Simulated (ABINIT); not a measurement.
# Rb3Sb (Fm-3m): G0W0 with ABINIT, start to end

Wanted: ground state, empty states, screening and self-energy for Rb3Sb (Fm-3m).

Calculated with ABINIT 10.8.3; LDA and many-body steps on it, plane waves.

### 1. Set-up

It takes space group Fm-3m (No. 225, cubic). Conventional cell: a = 8.863 Å, b = 8.863 Å, c = 8.863 Å, α = 90.00°, β = 90.00°, γ = 90.00°. Nearest to Rb lie 8 Rb at 3.84 Å. Rb has 4 Rb at 3.84 Å and 4 Sb at 3.84 Å nearest. Sb has 8 Rb at 3.84 Å nearest. Farther neighbours are not listed.

The cell and positions are those that the Materials Project relaxed with its own functionals (PBE, PBE+U or r2SCAN), kept fixed. Spin-orbit coupling is left out unless a step names it.

### 2. Ground state

This step: ABINIT 10.8.3; DFT, LDA, plane waves, norm-conserving pseudopotentials.

The ground-state density comes first.

run.abi reads:

```
acell 3*1.0 Angstrom
rprim 
  0.000000000000 4.431586290100 4.431586290100
  4.431586290100 0.000000000000 4.431586290100
  4.431586290100 4.431586290100 0.000000000000
ntypat 2
znucl 37 51
natom 4
typat 1 1 1 2
xred 
  0.000000000000 0.000000000000 0.000000000000
  0.750000000000 0.750000000000 0.750000000000
  0.250000000000 0.250000000000 0.250000000000
  0.500000000000 0.500000000000 0.500000000000
pp_dirpath "pseudos"
pseudos "Rb.upf, Sb.upf"
ecut 40
ngkpt 4 4 4
nshiftk 1
shiftk 0 0 0
kptopt 1
chksymbreak 0
nband 31
occopt 1
tolvrs 1e-10
nstep 60
prtwf 0
optforces 0
optstress 0
indata_prefix "in"
outdata_prefix "out"
tmpdata_prefix "tmp"
```

Command:

```
$ OMP_NUM_THREADS=1 mpirun -n 8 abinit run.abi > log
```

Numbers of over 12 decimals in the logs are rounded to 6 here.

What it wrote:

```text
.Version 10.8.3 of ABINIT. v10.8.2 released Aug 2026.

 Symmetries : space group Fm -3 m (#225); Bravais cF (face-center cubic)
================================================================================
 Values of the parameters that define the memory need of the present run
     intxc =       0    ionmov =       0      iscf =       7    lmnmax =       6
     lnmax =       6     mgfft =      72  mpssoang =       3    mqgrid =    3001
     natom =       4  nloc_mem =       1    nspden =       1   nspinor =       1
    nsppol =       1      nsym =      48    n1xccc =    2501    ntypat =       2
    occopt =       1   xclevel =       1
-    mband =          31        mffmem =           1         mkmem =           1
       mpw =       14232          nfft =      373248          nkpt =           8
================================================================================
  Rough estimation (10% accuracy) of disk space for files :
================================================================================

--------------------------------------------------------------------------------
------------- Echo of variables that govern the present computation ------------
--------------------------------------------------------------------------------
 -outvars: echo values of preprocessed input variables --------
            acell      1.8897261259E+00  1.8897261259E+00  1.8897261259E+00 Bohr

      chksymbreak           0
             ecut      4.00000000E+01 Hartree
-          fftalg         312

              ixc       -1012
              kpt      0.00000000E+00  0.00000000E+00  0.00000000E+00
                       2.50000000E-01  0.00000000E+00  0.00000000E+00
                       5.00000000E-01  0.00000000E+00  0.00000000E+00
                       2.50000000E-01  2.50000000E-01  0.00000000E+00
                       5.00000000E-01  2.50000000E-01  0.00000000E+00
                      -2.50000000E-01  2.50000000E-01  0.00000000E+00
                       5.00000000E-01  5.00000000E-01  0.00000000E+00
                      -2.50000000E-01  5.00000000E-01  2.50000000E-01
         kptrlatt        4    0    0      0    4    0      0    0    4
          kptrlen      4.73732376E+01
P           mkmem           1
            natom           4
            nband          31
            ngfft          72      72      72
             nkpt           8
            nstep          60
             nsym          48
           ntypat           2
              occ      2.000000  2.000000  2.000000  2.000000  2.000000  2.000000
                       2.000000  2.000000  2.000000  2.000000  2.000000  2.000000
                       2.000000  2.000000  2.000000  2.000000  2.000000  2.000000
                       2.000000  2.000000  2.000000  2.000000  2.000000  2.000000
                       2.000000  0.000000  0.000000  0.000000  0.000000  0.000000
                       0.000000
        optforces           0
        optstress           0
            prtwf           0
            rprim      0.0000000000E+00  4.4315862901E+00  4.4315862901E+00
                       4.4315862901E+00  0.0000000000E+00  4.4315862901E+00
                       4.4315862901E+00  4.4315862901E+00  0.0000000000E+00
          spgroup         225

           tolvrs      1.00000000E-10

             xred      0.0000000000E+00  0.0000000000E+00  0.0000000000E+00
                       7.5000000000E-01  7.5000000000E-01  7.5000000000E-01
[...]
znucl       37.00000   51.00000

================================================================================

 chkinp: Checking input parameters for consistency.

================================================================================
== DATASET  1 ==================================================================
-   mpi_nproc: 8, omp_nthreads: 1 (-1 if OMP is not activated)

--- !DatasetInfo
iteration_state: {dtset: 1, }
dimensions: {natom: 4, nkpt: 8, mband: 31, nsppol: 1, nspinor: 1, nspden: 1, mpw: 14232, }
cutoff_energies: {ecut:  40.0, pawecutdg:  -1.0, }
electrons: {nelect:   5.00000000E+01, charge:   0.00000000E+00, occopt:   1.00000000E+00, tsmear:   1.00000000E-02, }

 Real(R)+Recip(G) space primitive vectors, cartesian coordinates (Bohr,Bohr^-1):
 R(1)=  0.0000000  8.3744844  8.3744844  G(1)= -0.0597052  0.0597052  0.0597052
 R(2)=  8.3744844  0.0000000  8.3744844  G(2)=  0.0597052 -0.0597052  0.0597052
 R(3)=  8.3744844  8.3744844  0.0000000  G(3)=  0.0597052  0.0597052 -0.0597052
 Unit cell volume ucvol=  1.1746385E+03 bohr^3
 Angles (23,13,12)=  6.00000000E+01  6.00000000E+01  6.00000000E+01 degrees

 getcut: wavevector=  0.0000  0.0000  0.0000  ngfft=  72  72  72
         ecut(hartree)=     40.000   => boxcut(ratio)=   2.13533

--- Pseudopotential description ------------------------------------------------
- Rb Generated using ONCVPSP code by D. R. Hamann
- 37.00000   9.00000  180309                  znucl, zion, pspdat
12 -1012 2 -1 2226                            pspcod,pspxc,lmax,lloc,mmax
     nproj     2     2     2
  pspatm : epsatm=   34.43095479
         --- l  ekb(1:nproj) -->
[...]
pspatm: atomic psp has been read  and splines computed

- Sb Generated using ONCVPSP code by D. R. Hamann
- 51.00000  23.00000  180309                  znucl, zion, pspdat
12 -1012 2 -1 1416                            pspcod,pspxc,lmax,lloc,mmax
     nproj     2     2     2
  pspatm : epsatm=   28.31692806
         --- l  ekb(1:nproj) -->
[...]
pspatm: atomic psp has been read  and splines computed

   6.58048962E+03                                ecore*ucvol(ha*bohr**3)
--------------------------------------------------------------------------------

_setup2: Arith. and geom. avg. npw (full set) are   14186.859   14186.843

================================================================================

--- !BeginCycle
iteration_state: {dtset: 1, }
solver: {iscf: 7, nstep: 60, nline: 4, wfoptalg: 0, }
tolerances: {tolvrs: 1.00E-10, }

     iter   Etot(hartree)      deltaE(h)  residm     vres2
 ETOT  1  -332.65235908979    -3.327E+02 7.895E-01 3.389E+02
 ETOT  2  -334.14360734422    -1.491E+00 8.176E-03 9.130E+02
 ETOT  3  -334.15383146888    -1.022E-02 1.672E-03 7.128E+02
 ETOT  4  -334.18517220716    -3.134E-02 3.407E-03 3.261E+01
 ETOT  5  -334.18670781932    -1.536E-03 3.534E-04 1.307E+00
 ETOT  6  -334.18676248732    -5.467E-05 1.659E-04 7.263E-01
 ETOT  7  -334.18678274745    -2.026E-05 1.879E-04 2.675E-01
 ETOT  8  -334.18679480097    -1.205E-05 7.341E-05 4.405E-03
 ETOT  9  -334.18679500308    -2.021E-07 1.062E-04 4.101E-06
 ETOT 10  -334.18679500324    -1.544E-10 3.591E-05 1.502E-07
 ETOT 11  -334.18679500322     1.484E-11 4.528E-05 1.980E-09
 ETOT 12  -334.18679500323    -3.354E-12 6.312E-05 1.398E-10
 ETOT 13  -334.18679500324    -8.754E-12 7.528E-05 1.612E-12

 At SCF step   13       vres2   =  1.61E-12 < tolvrs=  1.00E-10 =>converged.

--- !ResultsGS
iteration_state: {dtset: 1, }
comment   : Summary of ground state results
lattice_vectors:
- [  0.0000000,   8.3744844,   8.3744844, ]
- [  8.3744844,   0.0000000,   8.3744844, ]
- [  8.3744844,   8.3744844,   0.0000000, ]
lattice_lengths: [  11.84331,   11.84331,   11.84331, ]
lattice_angles: [ 60.000,  60.000,  60.000, ] # degrees, (23, 13, 12)
lattice_volume:   1.1746385E+03
convergence: {deltae: -8.754E-12, res2:  1.612E-12, residm:  7.528E-05, diffor:  0.000E+00, }
etotal    :  -3.34186795E+02
entropy   :   0.00000000E+00
fermie    :   7.85903924E-02
cartesian_stress_tensor: null
pressure_GPa: null
xred      :
- [  0.0000E+00,   0.0000E+00,   0.0000E+00, Rb]
- [  7.5000E-01,   7.5000E-01,   7.5000E-01, Rb]
- [  2.5000E-01,   2.5000E-01,   2.5000E-01, Rb]
- [  5.0000E-01,   5.0000E-01,   5.0000E-01, Sb]
cartesian_forces: null
force_length_stats: {min: null, max: null, mean: null, }

 Integrated electronic density in atomic spheres:
 ------------------------------------------------
 Atom  Sphere_radius  Integrated_density
[...]
4        2.00000         19.19134345
================================================================================

 ----iterations are completed or convergence reached----

 Mean square residual over all n,k,spin=   41.394E-08; max=  75.279E-06
 reduced coordinates (array xred) for    4 atoms
       0.000000000000      0.000000000000      0.000000000000
       0.750000000000      0.750000000000      0.750000000000
       0.250000000000      0.250000000000      0.250000000000
       0.500000000000      0.500000000000      0.500000000000
 rms dE/dt=  0.0000E+00; max dE/dt=  0.0000E+00; dE/dt below (all hartree)
    1       0.000000000000      0.000000000000      0.000000000000
    2       0.000000000000      0.000000000000      0.000000000000
    3       0.000000000000      0.000000000000      0.000000000000
    4       0.000000000000      0.000000000000      0.000000000000

 cartesian coordinates (angstrom) at end:
    1      0.000000     0.000000     0.000000
    2      6.647379     6.647379     6.647379
    3      2.215793     2.215793     2.215793
    4      4.431586     4.431586     4.431586
 length scales=  1.889726125908  1.889726125908  1.889726125908 bohr
              =  1.000000000000  1.000000000000  1.000000000000 angstroms
 prteigrs : about to open file out_EIG
 Fermi (or HOMO) energy (hartree) =   0.07859   Average Vxc (hartree)=  -0.30182
 Eigenvalues (hartree) for nkpt=   8  k points:
 kpt#   1, nband= 31, wtk=  0.01563, kpt=  0.0000  0.0000  0.0000 (reduced coord)
  -5.13443   -3.41085   -3.41085   -3.41085   -0.96369   -0.92884   -0.92808   -0.90954
  -0.90954   -0.90954   -0.90940   -0.90940   -0.38081   -0.38081   -0.38081   -0.34861
  -0.34861   -0.34861   -0.34145   -0.34145   -0.34145   -0.19029    0.07250    0.07250
   0.07250    0.08867    0.15832    0.15832    0.20794    0.20794    0.20794
 prteigrs : prtvol=0 or 1, do not print more k-points.

--- !EnergyTerms
iteration_state     : {dtset: 1, }
comment             : Components of total free energy in Hartree
kinetic             :  1.07234498789244E+02
hartree             :  1.23416526817607E+02
xc                  : -5.54838735554207E+01
Ewald energy        : -1.51980398502404E+02
psp_core            :  5.60214029188946E+00
local_psp           : -3.49279474698579E+02
non_local_psp       : -1.36962141455735E+01
total_energy        : -3.34186795003236E+02
total_energy_eV     : -9.09368595713953E+03
band_energy         : -5.18977770812934E+01

== END DATASET(S) ==============================================================
================================================================================

 -outvars: echo values of variables after computation  --------
           etotal     -3.3418679500E+02
            nband          31
             nkpt           8
          spgroup         225
 [... the other variables as echoed above ...]

 Calculation completed.
```

The job ended after 25 s (8 MPI ranks of Arm Neoverse V2, shared host; peak memory 1.2 GiB; 3.3 min of CPU time).

Numbers from this step:

| Quantity | Value |
| --- | --- |
| total energy | -9093.6860 eV |
| gap | 0.2743 eV |
| k of the valence top | 0.5, 0.5, 0 |
| k of the conduction bottom | 0, 0, 0 |
| least direct gap | 0.4400 eV |

The gap is indirect, with the least direct gap 0.17 eV higher.

[end of part 1 of 3]

[Paths, hosts, dates, memory and timing lines, banners, echoed tables and standing remarks are left out of the program output.]

[Logs are printed without paths, hosts, clocks, repeated set-up lines and the standing remarks that a program may print on its own settings, such as how far it seeks lower states.]

[Runs of the session that timed out or met a known fault of the program may be left out.]

[Hosts, paths, dates, database ids (printed as entryN), source tags and the programs' standing remarks are cut or masked in the printed files.]

[G0W0 gaps are taken among the corrected bands and points alone; a level outside them can change the order at an edge.]

[Where the unnamed code stands beside ABINIT at settings called matched, ABINIT's density can come from a denser mesh and the files from another edition; pairs whose starting gaps differed by over 0.03 eV were left out, so agreement reads better than it is.]
